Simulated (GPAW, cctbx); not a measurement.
# How far are the atoms of SnSe2 from free atoms?

Aim: compute the bonding part of the density of SnSe2, find which reflections carry it, and see how it biases an ordinary refinement.

**Measured cell.** a = 3.811 Å at 300 K, by synchrotron powder XRD, Rietveld (“The use of the Rietveld method and pairs distribution function analysis to study the pressure dependence of the trigonal SnSe2 and SnS2 structure”, 2018, arxiv:1803.05430).

The structure was built from the CdI2 structure type, with a starting volume within about 10 % of a database entry's, and then relaxed; it need not be the stable form. All numbers below are calculated, apart from the measured values cited.

### 1. Find the equilibrium geometry

The density hangs on the geometry, so cell and atoms are relaxed first, with the symmetry held. The cutoff is set higher than for the density because stress converges slowly with plane waves.

Settings: GPAW 26.7.0, PBE, 570 eV, 4×4×3 k-points (along the axes of the calculation cell), Fermi–Dirac width 0.05 eV, BFGS to 0.03 eV/Å.

```text
cell
1.0
     3.918470482    0.000000000    0.000000000
    -1.959235241    3.393494982    0.000000000
     0.000000000    0.000000000    6.253988031
Sn Se
1 2
Direct
0.000000000 0.000000000 0.000000000
0.333333333 0.666666667 0.250000000
0.666666667 0.333333333 0.750000000
```

```console
$ OMP_NUM_THREADS=1 mpirun -n 4 gpaw python run.py > gpaw.log
```

```text
BFGS:    0      -11.965226        0.150996
BFGS:    1      -11.965566        0.140999
BFGS:    2      -11.969117        0.129397
BFGS:    3      -11.970156        0.158036
...
BFGS:   10      -11.983277        0.084485
BFGS:   11      -11.984461        0.041787
BFGS:   12      -11.984981        0.008867
cell  3.8972 3.8972 6.8642  90.00 90.00 120.00
volume 90.288 A^3, largest force 0.006 eV/A, largest stress 0.05 GPa
```

After 12 steps the volume has changed by +8.6 % and the energy by -0.020 eV; the largest stress left is 0.05 GPa. It took 36 s on 4 cores of Arm Neoverse V2 (shared host), peak memory 0.85 GiB.

Relaxed structure: P-3m1 (no. 164), a = 3.8972 Å, b = 3.8972 Å, c = 6.8642 Å, α = 90.00°, β = 90.00°, γ = 120.00°.

| atom | mult. | x | y | z |
| --- | --- | --- | --- | --- |
| Sn1 | 1 | 0 | 0 | 0 |
| Se1 | 2 | 1/3 | 2/3 | 0.2298 |

The relaxed a is +2.3 % from the measured value; the calculation has no thermal expansion or zero-point motion.

### 2. The all-electron density

X-rays see the whole electron density, so the PAW density is rebuilt with its core regions. Subtracting spherical free atoms from the same code cancels the cores and leaves the deformation density Δρ, the part due to bonding.

Settings: PBE, 450 eV, 6×6×3 k-points (along the axes of the calculation cell), Fermi–Dirac width 0.05 eV; primitive cell of 3 atoms.

```console
$ OMP_NUM_THREADS=1 mpirun -n 4 gpaw python run.py > gpaw.log
```

```text
|iter:   1|       0s |  -12.262393 | +0.04 |       |
|iter:   2|       0s |  -12.206778 | -2.01 | -1.22 |
|iter:   3|       0s |  -12.026773 | -1.90 | -1.26 |
...
|iter:   7|       1s |  -12.020727c| -5.55 | -3.33 |
|iter:   8|       1s |  -12.020730c| -6.52 | -3.92 |
|iter:   9|       2s |  -12.020730c| -7.58c| -4.62c|
```

```text
grid (40, 40, 70)  electrons 118.000  moved by bonding 0.617 e
deformation density beyond 0.5 A of the nuclei: max 0.098, min -0.072 e/A^3
atom        x       y       z   Voronoi charge  moment
Sn1    0.0000  0.0000  0.0000      0.282       0.00
Se2    0.3333  0.6667  0.2298     -0.141       0.00
Se3    0.6667  0.3333  0.7702     -0.141       0.00
mean inner potential of superposed free atoms 13.435 V
total magnetic moment 0.000 muB
```

Deformation density in a plane through the shortest contact of the Sn atom at the origin, in 0.01 e/Å³ (clipped at ±99); x from -1.6 to 4.3 Å, y from 2.4 down to -2.4 Å:

```text
 -1  -1  -1  -2   .  -5   2   7   3  -5   1   .   1  -5   3   8
 -1   0   1   3   3   2   3   3   0  -4  -5  -3  -5  -4   0   3
 -1   0   2   7  10   7   3   1   0   0   2   4   2   0  -1   0
  0  -1   0   3   5   3   0   0   0   3   7  10   7   2   0  -1
  2   0  -4  -5  -3  -5  -4   0   3   3   3   4   4   1   0  -1
  7   3  -5   0   .   0  -5   2   7   2  -5   .  -2  -1  -1  -1
 10   5  -3   .   .   .  -3   4  10   4   .   .   .   1   0   0
  7   3  -5   0   .   0  -5   2   7   4  -2   .   4   3   0   0
  3   0  -4  -5  -3  -5  -4   0   2   1  -1   1   3   1   0   0
  1   0   0   3   5   3   0  -1   0   0  -1   0   0   0   0   0
  0   1   3   7  10   7   2   0  -1  -1  -1   0   0   0   0   0
  0   3   3   2   3   3   1   0  -1   0   0   0   0   0   0   0
  3   7   3  -5   .  -2  -1  -1  -1   0   0   0   0   0   0   0
```

Atoms in or within 0.15 Å of the plane: Sn (0.0, 0.0), Se (2.8, 0.0) Å. Dots mark points within about 0.45 Å of a nucleus; large values next to them are atomic features.

Se gains most (-0.14 e) and Sn loses most (+0.28 e), as electronegativity suggests. Such charges fall far short of formal ones, since overlapping free atoms already put density on their neighbours. Along the shortest contact from the Sn atom at the map's origin, Sn–Se at 2.75 Å, Δρ is +0.08 e/Å³ at the midpoint and highest, +0.10, 1.59 Å from Sn (points within 0.5 Å of a nucleus left out): a modest build-up. Point values carry grid noise of about 0.01 e/Å³. The run needed 9 iterations, 5.3 s.

### 3. Structure factors

The Fourier components of Δρ, added to those of the free atoms, give the static X-ray structure factors; the Mott–Bethe relation turns them into the Fourier components V of the potential that fast electrons feel.

```text
static structure factors of the conventional cell: F in electrons, V (Mott-Bethe) in volts
   h  k  l      d  |F| table  |F| free   |F| DFT   change   |V| free  |V| DFT  change %
   0  0  1  6.8642    56.127    56.128    56.121   -0.007     5.950    5.968      0.3
   0  0  2  3.4321    13.283    13.290    13.451    0.161     1.511    1.414     -6.4
   1  0  0  3.3751    14.165    14.168    13.997   -0.170     1.060    1.158      9.3
   1  0  1  3.0288    10.151    10.175    10.453    0.278     1.186    1.057    -10.9
   1  0 -1  3.0288    87.710    87.751    87.863    0.112     7.617    7.565     -0.7
   1  0  2  2.4064    54.032    54.036    53.888   -0.149     4.136    4.180      1.1
   1  0 -2  2.4064    77.222    77.241    77.270    0.029     6.018    6.009     -0.1
   0  0  3  2.2881    19.740    19.722    19.522   -0.200     1.324    1.378      4.0
   1  1  0  1.9486    86.631    86.596    86.498   -0.098     6.053    6.072      0.3
   1  0  3  1.8939    85.208    85.163    85.009   -0.154     5.854    5.882      0.5
   1  0 -3  1.8939     6.410     6.410     6.479    0.069     0.286    0.274     -4.4
   1  1  1  1.8745    42.732    42.710    42.624   -0.086     2.837    2.853      0.5
   0  0  4  1.7161    76.438    76.367    76.170   -0.197     4.939    4.969      0.6
   1  1  2  1.6945    10.364    10.327    10.246   -0.080     0.800    0.812      1.5
```

The largest X-ray change is +0.28 e on 101, 2.7 % of |F|. For electrons V goes as (Z − F)/g², so a change of F counts against Z − F, which is small at low angle and wherever the atoms' terms cancel: |V| of 101 moves by -10.9 % (1.19 to 1.06 V) against +2.7 % in |F|. The last three rows still change by up to 0.20 e; the table stops while the angles are still low. The tabulated Hartree–Fock atoms differ from the free DFT atoms by up to 0.07 e, so the choice of reference atom matters too.

### 4. Which functional?

The same geometry is run with other functionals, to see whether the bonding signal is larger than the spread between approximations. Free atoms are LDA for LDA and PBE otherwise, meta-GGAs and hybrids keep PBE cores; hybrids take a coarser mesh, so PBE is repeated on it.

```csv
run,ΔF 101 (e),ΔF 003 (e),ΔF 100 (e),q(Se) (e),moved (e),time
PBE,+0.278,-0.200,-0.170,-0.141,0.617,5.3 s
LDA,+0.252,-0.205,-0.154,-0.131,0.565,5.1 s
revPBE,+0.288,-0.193,-0.178,-0.147,0.659,5.3 s
r2SCAN,+0.314,-0.213,-0.199,-0.170,0.696,11 s
HSE06 3×3×2,+0.328,-0.211,-0.205,-0.174,0.744,3.4 min
PBE 3×3×2,+0.309,-0.200,-0.185,-0.149,0.666,4 s
PBE 300 eV,+0.277,-0.199,-0.171,-0.139,0.642,4.2 s
PBE 650 eV,+0.277,-0.200,-0.170,-0.140,0.619,7.9 s
PBE 3×3×2,+0.309,-0.200,-0.185,-0.149,0.666,4.1 s
PBE 1×1×1 (unsound),+0.590,-0.196,-0.346,-0.263,1.427,3.4 s
```

At the base's settings ΔF(101) spans +0.252 to +0.314 e, a spread of 22 % of the PBE value; over the three listed reflections the spread is at most 26 %, so the sign holds and the size hangs on the functional. Like for like on the coarse mesh, ΔF(101) goes from +0.309 e (PBE) to +0.328 e (HSE06), at 50 times the time; the mesh alone moves PBE by +0.031 e. The run marked unsound (k-mesh far too coarse) misses ΔF(101) by 0.312 e. The hybrid runs use crystal symmetry and a single coarse mesh, with no separate check of either. Times are from shared hosts.

### 5. Refining ordinary atoms against data with bonding

Routine crystallography fits spherical atoms. To see the bias, intensities are simulated from tabulated atoms plus the DFT change ΔF, so that bonding alone can misfit (3044 reflections of the full sphere, merged to the counts below, to 0.5 Å, 1.5 % proportional noise plus counting noise, assumed isotropic U as listed, Δρ smeared by the mean U) and refined with cctbx over different ranges.

| range | data | R1 | GooF | U Sn1 (true 0.004) | U Se1 (true 0.0046) | largest shift (Å) | Δρ max, min (e/Å³) |
| --- | --- | --- | --- | --- | --- | --- | --- |
| all data | 333 | 0.0036 | 1.00 | 0.0040 | 0.0046 | 0.0000 | 0.24, -0.26 |
| low resolution, d > 0.84 | 83 | 0.0029 | 1.09 | 0.0040 | 0.0046 | 0.0001 | 0.10, -0.18 |
| high order, d < 0.75 | 222 | 0.0042 | 0.96 | 0.0040 | 0.0046 | 0.0000 | 0.19, -0.20 |
| occupancies free, d > 0.7 | 134 | 0.0031 | 1.05 | 0.0040 | 0.0046 | 0.0000 | 0.16, -0.22 |

With all data GooF is 1.00, so at this noise the bonding hardly shows; the top residual peak, near noise level, lies 2.10 Å from Se and 2.31 Å from Sn. No U is off by more than 3 s.u. at low resolution. With Sn1 held at 1 and the scale free, the other occupancies refine to Se1 0.999(0.001), within three s.u. of full.

### 6. Answer

Bonding moves 0.62 e in the primitive cell of SnSe2 and changes the structure factors of the conventional cell in the table above by at most 0.28 e (101, 2.7 %). The shortest bond, Sn–Se, has Δρ = +0.08 e/Å³ at its midpoint. At the base's settings ΔF(101) spans +0.252 to +0.314 e, a spread of 22 % of the PBE value; over the three listed reflections the spread is at most 26 %, so the sign holds and the size hangs on the functional. With all data GooF is 1.00, so at this noise the bonding hardly shows. Limits: static density, frozen cores, no spin–orbit coupling.

[Outputs are excerpts: Python notices, other lines and further rows are left out; steps that failed or that the build refused (PBEsol, TPSS) are not shown.]

[Logs are printed without paths, hosts, clocks, repeated set-up lines and the standing remarks that a program may print on its own settings, such as how far it seeks lower states.]
